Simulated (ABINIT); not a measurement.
# RbCl (Pm-3m): G0W0 in ABINIT against the screening cutoff in the self-energy, part 2 of 2

Wanted: the cheapest screening cutoff in the self-energy that holds the gap of RbCl (Pm-3m).

ABINIT 10.8.3; LDA and many-body steps on it, plane waves. Known limits of the many-body steps: not at the basis limit; no spin-orbit coupling; coarse k mesh.

So far. Step 2 (Screening, 2×2×2 mesh, 107 bands, screening to 176.9 eV): Local fields lower ε∞ by 14 %. On a Γ-centred mesh this coarse the value itself is usually too large, while a short band sum pulls it down. Step 5 (2.3 Ha): The gap on the mesh goes from 4.52 eV to 7.22 eV, a correction of +2.70 eV.

## 6. 3.2 Ha

Level of this step: G0W0 on LDA, plane waves, norm-conserving pseudopotentials (ABINIT).

File run.abi:

```
acell 3*1.0 Angstrom
rprim 
  3.935970510000 0.000000000000 0.000000000000
  0.000000000000 3.935970510000 0.000000000000
  0.000000000000 0.000000000000 3.935970510000
ntypat 2
znucl 37 17
natom 2
typat 1 2
xred 
  0.000000000000 0.000000000000 0.000000000000
  0.500000000000 0.500000000000 0.500000000000
pp_dirpath "pseudos"
pseudos "Rb.upf, Cl.upf"
ecut 24
ngkpt 2 2 2
nshiftk 1
shiftk 0 0 0
kptopt 1
chksymbreak 0
istwfk *1
occopt 1
irdwfk 1
optdriver 4
nband 107
gwcalctyp 0
ecutsigx 24
symsigma 1
nkptgw 2
kptgw 
  0.5000000000 0.5000000000 0.0000000000
  0.0000000000 0.0000000000 0.0000000000
bdgw 
  6 10
  6 11
ecuteps 3.2
irdscr 1
ppmodel 1
indata_prefix "in"
outdata_prefix "out"
tmpdata_prefix "tmp"
```

Command:

```sh
$ OMP_NUM_THREADS=1 mpirun -n 4 abinit run.abi > log
```

Output:

```text
.Version 10.8.3 of ABINIT. v10.8.2 released Aug 2026.

 Symmetries : space group Pm -3 m (#221); Bravais cP (primitive cubic)
[... echo of the input left out ...]
== DATASET  1 ==================================================================
-   mpi_nproc: 4, omp_nthreads: 1 (-1 if OMP is not activated)

--- !DatasetInfo
iteration_state: {dtset: 1, }
dimensions: {natom: 2, nkpt: 4, mband: 107, nsppol: 1, nspinor: 1, nspden: 1, mpw: 2360, }
cutoff_energies: {ecut:  24.0, pawecutdg:  -1.0, }
[...]
Band     E0 <VxcDFT>   SigX SigC(E0)      Z dSigC/dE  Sig(E)    E-E0       E
[...]
10   5.467  -8.181  -3.334  -3.234   0.856  -0.168  -6.801   1.381   6.848
       11   5.467  -8.181  -3.334  -3.234   0.856  -0.168  -6.801   1.381   6.848

== END DATASET(S) ==============================================================
================================================================================

 -outvars: echo values of variables after computation  --------
           etotal      0.0000000000E+00
            nband         107
             nkpt           4
          spgroup         221
 [... the other variables as echoed above ...]

 Calculation completed.
```

Wall time 2.7 s (4 MPI ranks of Arm Neoverse V2, shared host); peak memory 0.11 GiB.

This step gave:

* G0W0 gap on the points computed: 7.252 eV
* starting gap on the mesh: 4.524 eV
* k of the valence top: 0.5, 0.5, 0
* k of the conduction bottom: 0, 0, 0
* least direct G0W0 gap on the computed points: 7.345 eV

Against the run before, the gap moves by +0.028 eV.

## 7. 4.9 Ha

Changes to run.abi since step 6:

```diff
@@ -35,3 +35,3 @@
   6 11
-ecuteps 3.2
+ecuteps 4.9
 irdscr 1
```

Output:

```text
.Version 10.8.3 of ABINIT. v10.8.2 released Aug 2026.

 Symmetries : space group Pm -3 m (#221); Bravais cP (primitive cubic)
[... echo of the input left out ...]
== DATASET  1 ==================================================================
-   mpi_nproc: 4, omp_nthreads: 1 (-1 if OMP is not activated)

--- !DatasetInfo
iteration_state: {dtset: 1, }
dimensions: {natom: 2, nkpt: 4, mband: 107, nsppol: 1, nspinor: 1, nspden: 1, mpw: 2360, }
cutoff_energies: {ecut:  24.0, pawecutdg:  -1.0, }
[...]
Band     E0 <VxcDFT>   SigX SigC(E0)      Z dSigC/dE  Sig(E)    E-E0       E
[...]
10   5.467  -8.181  -3.334  -3.217   0.856  -0.169  -6.786   1.395   6.862
       11   5.467  -8.181  -3.334  -3.217   0.856  -0.169  -6.786   1.395   6.862

== END DATASET(S) ==============================================================
================================================================================

 -outvars: echo values of variables after computation  --------
           etotal      0.0000000000E+00
            nband         107
             nkpt           4
          spgroup         221
 [... the other variables as echoed above ...]

 Calculation completed.
```

Run time: 4.4 s. Hardware: 4 MPI ranks; peak memory 0.43 GiB.

This step gave:

```yaml
g0w0_gap_on_the_points_computed: 7.355 eV
starting_gap_on_the_mesh: 4.524 eV
k_of_the_valence_top: 0.5, 0.5, 0
k_of_the_conduction_bottom: 0, 0, 0
least_direct_g0w0_gap_on_the_computed_points: 7.446 eV
```

Against the run before, the gap moves by +0.103 eV.

## 8. 6.5 Ha

Changes to run.abi since step 7:

```diff
@@ -35,3 +35,3 @@
   6 11
-ecuteps 4.9
+ecuteps 6.5
 irdscr 1
```

Output:

```text
.Version 10.8.3 of ABINIT. v10.8.2 released Aug 2026.

 Symmetries : space group Pm -3 m (#221); Bravais cP (primitive cubic)
[... echo of the input left out ...]
== DATASET  1 ==================================================================
-   mpi_nproc: 4, omp_nthreads: 1 (-1 if OMP is not activated)

--- !DatasetInfo
iteration_state: {dtset: 1, }
dimensions: {natom: 2, nkpt: 4, mband: 107, nsppol: 1, nspinor: 1, nspden: 1, mpw: 2360, }
cutoff_energies: {ecut:  24.0, pawecutdg:  -1.0, }
[...]
Band     E0 <VxcDFT>   SigX SigC(E0)      Z dSigC/dE  Sig(E)    E-E0       E
[...]
10   5.467  -8.181  -3.334  -3.214   0.855  -0.169  -6.785   1.397   6.864
       11   5.467  -8.181  -3.334  -3.214   0.855  -0.169  -6.785   1.397   6.864

== END DATASET(S) ==============================================================
================================================================================

 -outvars: echo values of variables after computation  --------
           etotal      0.0000000000E+00
            nband         107
             nkpt           4
          spgroup         221
 [... the other variables as echoed above ...]

 Calculation completed.
```

Wall time 8.3 s (4 MPI ranks); peak memory 0.55 GiB.

Numbers from this step:

```yaml
g0w0_gap_on_the_points_computed: 7.369 eV
starting_gap_on_the_mesh: 4.524 eV
k_of_the_valence_top: 0.5, 0.5, 0
k_of_the_conduction_bottom: 0, 0, 0
least_direct_g0w0_gap_on_the_computed_points: 7.458 eV
```

Against the run before, the gap moves by +0.014 eV.

## 9. Side by side

Times are wall times on 4 MPI ranks of Arm Neoverse V2, shared host, good to a factor of about two. A run's time includes the screening step that it read.

```csv
run,mesh,bands,screening cutoff (eV),DFT gap (eV),gap on the mesh (eV),direct (eV),ε∞ used,time
0.7 Ha,2×2×2,107,19,4.524,7.998,8.088,3.13,5.7 s
1.3 Ha,2×2×2,107,35.4,4.524,7.154,7.257,3.13,5.7 s
2.3 Ha,2×2×2,107,62.6,4.524,7.224,7.317,3.13,6.2 s
3.2 Ha,2×2×2,107,87.1,4.524,7.252,7.345,3.13,6.3 s
4.9 Ha,2×2×2,107,133.3,4.524,7.355,7.446,3.13,8 s
6.5 Ha,2×2×2,107,176.9,4.524,7.369,7.458,3.13,12 s
```

## 10. What came out

| Quantity | Value |
| --- | --- |
| 0.7 Ha | 7.998 eV |
| 1.3 Ha | 7.154 eV |
| 2.3 Ha | 7.224 eV |
| 3.2 Ha | 7.252 eV |
| 4.9 Ha | 7.355 eV |
| 6.5 Ha | 7.369 eV |
| known limits | not at the basis limit; no spin-orbit coupling; coarse k mesh |

What this shows: The setting moved: screening cutoff in the self-energy. From 0.7 Ha to 6.5 Ha the gap moves by −0.63 eV, for 2.1 times the time, not steadily: it passes through 7.15 eV. The last step still moves it by +0.014 eV. Bands and screening cutoff are coupled, so a series along one setting does not show full convergence. Bands and cutoff are finite, so the gap is not at the basis limit. The miss can reach some tenths of an eV and take either sign; the mesh is an error of its own. In the G0W0 runs levels were corrected at 2 k points alone, so a gap called «on the mesh» is the least over those, and an edge elsewhere would be missed. The 2×2×2 mesh is coarse for this cell, which bears on the long-range parts of exchange and screening. The many-body steps are scalar-relativistic: spin-orbit coupling is not in them.

[Paths, hosts, dates, memory and timing lines, banners, echoed tables and standing remarks are left out of the program output.]

[Logs are printed without paths, hosts, clocks, repeated set-up lines and the standing remarks that a program may print on its own settings, such as how far it seeks lower states.]

[Runs of the session that timed out or met a known fault of the program may be left out.]

[Hosts, paths, dates, database ids (printed as entryN), source tags and the programs' standing remarks are cut or masked in the printed files.]

[G0W0 gaps are taken among the corrected bands and points alone; a level outside them can change the order at an edge.]

[Where the unnamed code stands beside ABINIT at settings called matched, ABINIT's density can come from a denser mesh and the files from another edition; pairs whose starting gaps differed by over 0.03 eV were left out, so agreement reads better than it is.]
